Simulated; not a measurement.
# BeH2 (Ibam):Se_H, thermodynamic levels from a 108-atom cell

Charge states of Se_H in BeH2 (Ibam), set against the band edges. Model: a cell of 108 host atoms with 1 H taken out and 1 Se put in.

Calculated with an electronic-structure code; place-levels on PBEsol runs: charge-transition levels and formation energies with image-charge correction and potential alignment at the atomic sites.

## Step 1: Set-up

The cell holds 108 atoms: 36 Be, 71 H and 1 Se. Cell: a = 11.852 Å, b = 9.625 Å, c = 7.538 Å, α = 90.0°, β = 90.0°, γ = 66.9°. It derives from BeH2 (space group Ibam). Nearest the centre at fractional (0.550, 0.360, 0.346): Se45 at 0.00 Å, Be27 at 1.43 Å, Be4 at 1.44 Å, H93 at 2.13 Å, H39 at 2.32 Å, H69 at 2.33 Å, H75 at 2.38 Å, H88 at 2.41 Å.

Known beforehand: the electronic dielectric constant, (3.63, 3.74, 3.59), and the static one, (4.37, 5.16, 5.26), computed on the host (DFPT, PBEsol).

The cell's shortest repeat is 7.5 Å.

## Step 2: The runs of each charge state

A transition level is the Fermi level at which two charge states cost the same, so each charge needs its own total energy, at its own relaxed structure.

Each atom starts 0.08 Å or so off its site in a random direction. Forces are taken at the zone centre alone. The cell holds 1 electron more than the neutral one, with a uniform background that keeps it neutral on the whole.

One state's input; the others differ in charge, spin, start and seed, and in occupations where the table says so.

Contents of qm1.relax/input.yaml:

```yaml
crystal:
  lattice:
    - [7.98665233, 8.75735956, 0.0]
    - [-3.99332617, 8.75735956, 0.0]
    - [0.0, 0.0, 7.53777216]
  atoms:
    - { symbol: Be, position: [0.16666667, 0.33333333, 0.75] }
    - { symbol: Be, position: [0.16666667, 0.83333333, 0.25] }
[... 1 atom line left out ...]
    - { symbol: Be, position: [0.5, 0.5, 0.25] }
    - { symbol: Be, position: [0.83333333, 0.16666667, 0.25] }
[... 4 atom lines left out ...]
    - { symbol: Be, position: [0.5, 0.5, 0.75] }
[... 4 atom lines left out ...]
    - { symbol: Be, position: [0.59560626, 0.07248724, 0.5] }
[... 6 atom lines left out ...]
    - { symbol: Be, position: [0.51645608, 0.65163742, 0.5] }
[... 4 atom lines left out ...]
    - { symbol: Be, position: [0.48354392, 0.34836258, 0.5] }
[... 5 atom lines left out ...]
    - { symbol: Be, position: [0.40439374, 0.42751276, 0.0] }
[... 5 atom lines left out ...]
    - { symbol: H, position: [0.55036187, 0.36008745, 0.65399535] }
[... 5 atom lines left out ...]
    - { symbol: Se, position: [0.55036187, 0.36008745, 0.34600465] }
[... 18 atom lines left out ...]
    - { symbol: H, position: [0.64046023, 0.53981063, 0.5] }
[... 4 atom lines left out ...]
    - { symbol: H, position: [0.47972034, 0.20055052, 0.5] }
[... 5 atom lines left out ...]
    - { symbol: H, position: [0.35953977, 0.46018937, 0.5] }
[... 1 atom line left out ...]
    - { symbol: H, position: [0.6928731, 0.12685604, 0.5] }
[... 3 atom lines left out ...]
    - { symbol: H, position: [0.52027966, 0.29944948, 0.0] }
[... 6 atom lines left out ...]
    - { symbol: H, position: [0.38993767, 0.52051165, 0.15399535] }
    - { symbol: H, position: [0.72327101, 0.18717831, 0.15399535] }
[... 3 atom lines left out ...]
    - { symbol: H, position: [0.61006233, 0.47948835, 0.15399535] }
[... 5 atom lines left out ...]
    - { symbol: H, position: [0.44963813, 0.13991255, 0.15399535] }
[... 6 atom lines left out ...]
    - { symbol: H, position: [0.44963813, 0.63991255, 0.34600465] }
    - { symbol: H, position: [0.78297146, 0.30657922, 0.34600465] }
    - { symbol: H, position: [0.78297146, 0.80657922, 0.84600465] }
  host:
    repeats: [1, 1, 1]
    atoms:
      - { symbol: Be, position: [0.16666667, 0.33333333, 0.75] }
      - { symbol: Be, position: [0.16666667, 0.83333333, 0.25] }
      # ... 106 more atoms of the perfect host
total_charge: -1
basis:
  ecutwfc: 420
  xc_grid: 2
hamiltonian:
  xc: pbesol
kpoints:
  mp_grid: { grid: [1, 1, 1] }
scf:
  occupations: { method: fixed }
  max_iter: 80
output:
  forces: true
  charged_corrections:
    epsilon: [3.63, 3.74, 3.59]
    static_epsilon: [4.37, 5.16, 5.26]
    defect_position: [0.545544, 0.365929, 0.348291]
relax:
  f_tol: 0.03
  max_steps: 80
  random_displacement: { amplitude: 0.08, seed: 4525 }
checkpoint:
  write: "../qm1.relax.run"
  compress: false
  write_wavefunctions: true
  write_every: 100000
```

Launch:

```console
$ dft run input.yaml --threads 2 --pin off --max-ram 3768MiB --backend cpu --events-out ev --progress --plain --runs-dir out
```

The run of this state that the levels use, under PBEsol:

Contents of qm1.point/input.yaml:

```yaml
crystal:
  checkpoint: "../qm1.relax.run"
  host: checkpoint
total_charge: -1
basis:
  ecutwfc: 420
  xc_grid: 2
hamiltonian:
  xc: pbesol
kpoints:
  mp_grid: { grid: [1, 1, 1] }
scf:
  occupations: { method: fixed }
  max_iter: 80
output:
  forces: true
  eigenvalues: true
  charged_corrections:
    epsilon: [3.63, 3.74, 3.59]
    static_epsilon: [4.37, 5.16, 5.26]
    defect_position: [0.545544, 0.365929, 0.348291]
  eigenstates: { localisation: true }
  populations: true
  band_densities: [{ bands: [v1, v1] }, { bands: [c1, c1] }]
  write_density: true
  write_potential: true
  volumetric_format: npy
  elf: true
checkpoint:
  read: "../qm1.relax.run"
  write: "../qm1.point.run"
  compress: false
  write_wavefunctions: false
  write_every: 100000
```

Relaxations under PBEsol at the zone centre alone; times on 2 threads of AMD EPYC 9R45, shared host:

```csv
charge,moment (μB),occupations,outcome,steps,largest displacement against the far atoms (Å),time
−1,0,fixed,converged,13,0.76,29 s
0,1,fixed,converged,10,0.64,48 s
+1,0,fixed,converged,30,1.51,63 s
```

Single points under PBEsol at the zone centre alone; times on 2 threads of AMD EPYC 9R45, shared host:

```csv
charge,moment (μB),occupations,outcome,time
−1,0,fixed,converged,2.3 s
0,1,fixed,converged,13 s
+1,0,fixed,converged,2.4 s
```

Distances (Å) from Se45 to the nearest atoms after relaxation with PBEsol:

```csv
charge,moment (μB),1.,2.,3.,4.,5.,6.
−1,0,Be 2.07,Be 2.10,Be 2.39,H 2.62,H 2.66,Be 2.69
0,1,Be 2.09,Be 2.12,H 2.55,H 2.59,H 2.61,H 2.62
+1,0,H 1.50,Be 2.13,Be 2.17,Be 2.24,H 2.80,H 2.80
```

## Step 3: place-levels, PBEsol

A charged cell interacts with its images and the background, and its potential has another zero than the host's. place-levels removes the first by a point-charge model, screened by the static dielectric constant since the ions have relaxed around the charge, and the second by comparing potentials at atoms far from the defect.

The host is a run of the defect-free crystal in the same cutoffs, grids and k-points, so that basis and sampling errors cancel in part in the differences. Chemical potentials are energies per atom of H (H2 molecule) and Se (trigonal (grey) selenium), run with the same functional and cutoff.

Contents of levels.point.yaml:

```yaml
host:
  run: host.point.run
states: [qm1.point.run, q0_M1.point.run, qp1.point.run]
geometry_from:
  qm1.point.run: qm1.relax.run
  q0_M1.point.run: q0_M1.relax.run
  qp1.point.run: qp1.relax.run
  host.point.run: host.relax.run
chemical_potentials:
  H:
    energy: -15.609288
    dataset: "<sha256 of the dataset>"
  Se:
    energy: -5424.207155
    dataset: <sha256 of the dataset>
```

Launch:

```console
$ dft place-levels levels.point.yaml -- --threads 2 --pin off --max-ram 3768MiB
```

What it wrote:

```text
[... repeated set-up lines and file paths are left out, and long positions are rounded to six places ...]
(+1/0) 3.471 eV above the valence edge, 1.405 eV under the conduction edge; not on the lower envelope
(0/-1) 2.468 eV above the valence edge, 2.408 eV under the conduction edge; not on the lower envelope
(+1/-1) 2.969 eV above the valence edge, 1.907 eV under the conduction edge: charges between them are lowest nowhere
formation energy of charge +1: -1.471 eV with the Fermi level at the valence edge
formation energy of charge 0: +2.001 eV with the Fermi level at the valence edge
formation energy of charge -1: +4.468 eV with the Fermi level at the valence edge
  edges by pbesol, gap 4.876 eV; the host is sampled to repeats of 7.54 Å
  the defect's cells are sampled to repeats of 7.54 Å, like sampling
  charge +1: -9791.9900 eV with its correction of +0.714 eV, at epsilon [4.37, 5.16, 5.26], aligned at sites: +0.2872 eV, mean over 25 atomic sites at or beyond 3.77 Å from the defect at [0.5455, 0.3659, 0.3483], with -0.019547 for the charge's moments and [...]
  charge 0: +0.000 eV for its dipole among its images, +0.000 omitted
  charge -1: -9787.9746 eV with its correction of -0.172 eV, at epsilon [4.37, 5.16, 5.26], aligned at sites: +0.5989 eV, mean over 25 atomic sites at or beyond 3.77 Å from the defect at [0.5455, 0.3659, 0.3483], with +0.166350 for the charge's moments and [...]
  of the host: its band edges are its mesh's, and a band can turn off it. A run with kpoints.band_path: { path: [VBM, CBM], npoints: 1 } finds the zone's; [...]
  of states[2] (qp1.point.run): how wide its charge is, is not read beside other atoms or cores, and a band state would take no correction. [...]
  of states[1] (q0_M1.point.run): its only k-point is the zone centre, where a defect's energies can be off by tenths of an eV or more: see "From the zone centre to a mesh" in the quickstart
  of states[0] (qm1.point.run): how wide its charge is, is not read beside other atoms or cores, and a band state would take no correction. [...]
```

Wall time 0.23 s (2 threads of AMD EPYC 9R45, shared host).

Under PBEsol the gap is 4.88 eV, (+1/0) 3.47, (0/−1) 2.47 eV; the steps are inverted, so the lowest state changes at (+1/−1) 2.97 eV.

Levels between the charges placed, in eV above the valence top:

```csv
,gap (eV),(+1/0),(0/−1)
PBEsol,4.88,3.47,2.47
```

Corrections by state:

```csv
charge,moment (μB),image terms and alignment (eV),band filling (eV),ε used,"over the lowest of its charge, as the program ranks them, band filling apart (eV)"
+1,0.0,0.714,-,"principal values (4.37, 5.16, 5.26)",0.000
0,1.0,0.000,-,-,0.000
−1,0.0,-0.172,-,"principal values (4.37, 5.16, 5.26)",0.000
```

From the program's caveats on the states, each cut to its opening words:

- charge +1, −1: how wide its charge is, is not read beside other atoms or cores, and a band state would take no correction
- charge +1, 0 (1 μB), −1: its only k-point is the zone centre, where a defect's energies can be off by tenths of an eV or more
- charge +1: its alignment with the host at atomic sites is doubtful: the mean over the far sites moves by +0.0673 eV from their farther parts to their nearer, more than [...]
- charge +1: the far atoms show a dipole or second moment of the defect's charge, for which the correction takes or leaves out 0.341 eV: further moments aren't read, and [...]
- charge +1: its displacements don't fall off away from the defect: farther atoms stand 0.088 Å off the host's places
- charge −1: the far atoms show a dipole or second moment of the defect's charge, for which the correction takes or leaves out 0.166 eV: further moments aren't read, and [...]

The host's formation energy from the elements is -0.062 eV per atom; it sets how far the chemical potentials can move.

Limit set by the element alone; other compounds of these elements are not counted. Chemical potentials from the elements' reference states: Be 0.00 eV, H -0.09 eV, Se 0.00 eV. Formation energy by charge state (Be-rich; gap 4.88 eV):

```csv
charge,at valence top (eV),at conduction bottom (eV),correction included (eV)
+1,-1.56,3.31,0.71
0,1.91,1.91,0.00
−1,4.38,-0.50,-0.17
```

Fermi level (eV), lowest formation energy (eV) and a bar from the least value:
```
     0.00      -1.56 
     0.44      -1.12 #####
     0.89      -0.68 #########
     1.33      -0.23 ##############
     1.77       0.21 ###################
     2.21       0.65 #######################
     2.66       1.10 ############################
     3.10       1.27 ##############################
     3.55       0.83 #########################
     3.99       0.39 #####################
     4.43      -0.06 ################
     4.88      -0.50 ###########
```

Limit set by the element alone; other compounds of these elements are not counted. Chemical potentials from the elements' reference states: H 0.00 eV, Be -0.18 eV, Se 0.00 eV. Formation energy by charge state (H-rich; gap 4.88 eV):

```csv
charge,at valence top (eV),at conduction bottom (eV),correction included (eV)
+1,-1.47,3.41,0.71
0,2.00,2.00,0.00
−1,4.47,-0.41,-0.17
```

```tsv
Fermi level (eV)	lowest formation energy (eV)
0.00	-1.47
0.44	-1.03
0.89	-0.58
1.33	-0.14
1.77	0.30
2.21	0.74
2.66	1.19
3.10	1.36
3.55	0.92
3.99	0.48
4.43	0.04
4.88	-0.41
```

## Step 4: Placing the levels, r2SCAN

r2SCAN on the same structure is run to see how far the result rests on the functional, though not on the errors that semilocal functionals share.

qm1.r2scan/input.yaml, as its differences from qm1.point/input.yaml of step 2:

```diff
@@ -5,6 +5,6 @@
 basis:
-  ecutwfc: 420
+  ecutwfc: 500
   xc_grid: 2
 hamiltonian:
-  xc: pbesol
+  xc: r2scan
 kpoints:
@@ -12,3 +12,3 @@
 scf:
-  occupations: { method: fixed }
+  occupations: { method: fermi_dirac, width: 0.01 }
   max_iter: 80
@@ -27,6 +27,4 @@
   volumetric_format: npy
-  elf: true
 checkpoint:
-  read: "../qm1.relax.run"
-  write: "../qm1.point.run"
+  write: "../qm1.r2scan.run"
   compress: false
```

The job ended after 8.7 s (2 threads; peak memory 1.2 GiB; 17 s of CPU time).

Contents of levels.r2scan.yaml:

```yaml
host:
  run: host.r2scan.run
states: [qm1.r2scan.run, q0_M1.r2scan.run, qp1.r2scan.run]
geometry_from:
  qm1.r2scan.run: qm1.relax.run
  q0_M1.r2scan.run: q0_M1.relax.run
  qp1.r2scan.run: qp1.relax.run
  host.r2scan.run: host.relax.run
chemical_potentials:
  H:
    energy: -15.945667
    dataset: "<sha256 of the dataset>"
  Se:
    energy: -5478.126621
    dataset: <sha256 of the dataset>
```

Launch:

```console
$ dft place-levels levels.r2scan.yaml -- --threads 2 --pin off --max-ram 3768MiB
```

What it wrote:

```text
[...]
formation energy of charge +1: -1.529 eV with the Fermi level at the valence edge
formation energy of charge 0: +2.262 eV with the Fermi level at the valence edge
formation energy of charge -1: +5.158 eV with the Fermi level at the valence edge
  edges by r2scan, gap 5.629 eV; the host is sampled to repeats of 7.54 Å
[... the lines on each state left out ...]
```

The job ended after 0.23 s (2 threads).

Under r2SCAN the gap is 5.63 eV, (+1/0) 3.79, (0/−1) 2.90 eV; the steps are inverted, so the lowest state changes at (+1/−1) 3.34 eV; the stage before (PBEsol) gave a gap of 4.88 eV and levels within 0.43 eV of these.

## Step 5: Levels against the band edges, LDA

LDA on the same structure is run to see how far the result rests on the functional, though not on the errors that semilocal functionals share.

Contents of qm1.lda/input.yaml:

```yaml
crystal:
  checkpoint: "../qm1.relax.run"
  host: checkpoint
total_charge: -1
basis:
  ecutwfc: 420
  xc_grid: 2
hamiltonian:
  xc: lda
kpoints:
  mp_grid: { grid: [1, 1, 1] }
scf:
  occupations: { method: fermi_dirac, width: 0.01 }
  max_iter: 80
output:
  forces: true
  eigenvalues: true
  charged_corrections:
    epsilon: [3.63, 3.74, 3.59]
    static_epsilon: [4.37, 5.16, 5.26]
    defect_position: [0.545544, 0.365929, 0.348291]
checkpoint:
  write: "../qm1.lda.run"
  compress: false
  write_wavefunctions: false
  write_every: 100000
```

It took 2.9 s on 2 threads; peak memory 0.83 GiB.

Contents of levels.lda.yaml:

```yaml
host:
  run: host.lda.run
states: [qm1.lda.run, q0_M1.lda.run, qp1.lda.run]
geometry_from:
  qm1.lda.run: qm1.relax.run
  q0_M1.lda.run: q0_M1.relax.run
  qp1.lda.run: qp1.relax.run
  host.lda.run: host.relax.run
chemical_potentials:
  H:
    energy: -15.478237
    dataset: "<sha256 of the dataset>"
  Se:
    energy: -5383.259078
    dataset: <sha256 of the dataset>
```

Launch:

```console
$ dft place-levels levels.lda.yaml -- --threads 2 --pin off --max-ram 3768MiB
```

What it wrote:

```text
[...]
formation energy of charge +1: -1.487 eV with the Fermi level at the valence edge
formation energy of charge 0: +1.990 eV with the Fermi level at the valence edge
formation energy of charge -1: +4.392 eV with the Fermi level at the valence edge
  edges by lda, gap 4.798 eV; the host is sampled to repeats of 7.54 Å
[... the lines on each state left out ...]
```

Elapsed: 0.24 s, on 2 threads.

Under LDA the gap is 4.80 eV, (+1/0) 3.48, (0/−1) 2.40 eV; the steps are inverted, so the lowest state changes at (+1/−1) 2.94 eV; the stage before (r2SCAN) gave a gap of 5.63 eV and levels within 0.49 eV of these.

## Step 6: The ladder

Levels between neighbouring charges, in eV above each run's own valence top:

```csv
,gap (eV),(+1/0),(0/−1),CPU time a state at this stage (restarts are quicker than cold starts)
"PBEsol, zone centre alone",4.88,3.47,2.47,11 s
"r2SCAN on PBEsol structures, zone centre alone",5.63,3.79,2.90,38 s
"LDA on PBEsol structures, zone centre alone",4.80,3.48,2.40,8.6 s
```

## Step 7: Results

- gap of the host: 4.88 eV (PBEsol)
- level (plus 1/0): 3.47 eV above the valence top, not a change between lowest states
- level (0/minus 1): 2.47 eV above the valence top, not a change between lowest states
- level (plus 1/minus 1): 2.97 eV above the valence top
- lowest of the charges placed, just above the valence top (0.02 eV): +1
- lowest of the charges placed, just below the conduction bottom (0.02 eV): −1
- lowest formation energy at mid-gap of the charges run, Be-rich: 0.87 eV
- lowest formation energy at mid-gap of the charges run, H-rich: 0.97 eV

What this shows: Of the charges placed (−1, 0 and +1), the lowest changes at 2.97 eV (+1/−1) above the valence top, in a gap of 4.88 eV. (+1/−1) passes over charge 0, which lies 0.50 eV above the two there; a lower structure or spin state of it, if missed, would change that. Charges above +1 and below −1 were not placed, so these runs say nothing of levels that involve them. States placed: +1 at 0 μB; 0 at 1 μB; −1 at 0 μB. Other spin states or structures, where not listed, weren't placed. At charge +1 the atom put in ends up to 1.5 Å from its starting place, so the name tells the start alone and the levels can join different sites. Se is taken at its element; compounds, which aren't counted here, bound the chemical potentials and would shift these formation energies. The host's edges are those of its k-mesh, which holds the zone centre of the supercell; an edge off that mesh would narrow the gap. The program doubts the alignment of potentials for at least one state, a sign that the cell is small. Keep in mind: sampling at the zone centre alone can move energies of charged and open-shell states by tenths of an eV or more in cells of this size; the images are only 7.5 Å apart; PBEsol makes the gap too small and tends to spread out bound carriers.

[Logs are printed without paths, hosts, clocks, repeated set-up lines and the standing remarks that a program may print on its own settings, such as how far it seeks lower states.]

[Hosts, paths, dates, database ids (printed as entryN), source tags and the programs' standing remarks are cut or masked in the printed files.]

[Where a table of states has a column of steps, it counts the stored structures, which are thinned; the runs took as many ionic steps or more.]

[A defect's name tells the site on which it was built; relaxed atoms can leave that site.]

[For some hosts the program warned that the k-mesh of the response run may be too coarse for force constants and the static dielectric constant; such warnings are not shown here.]
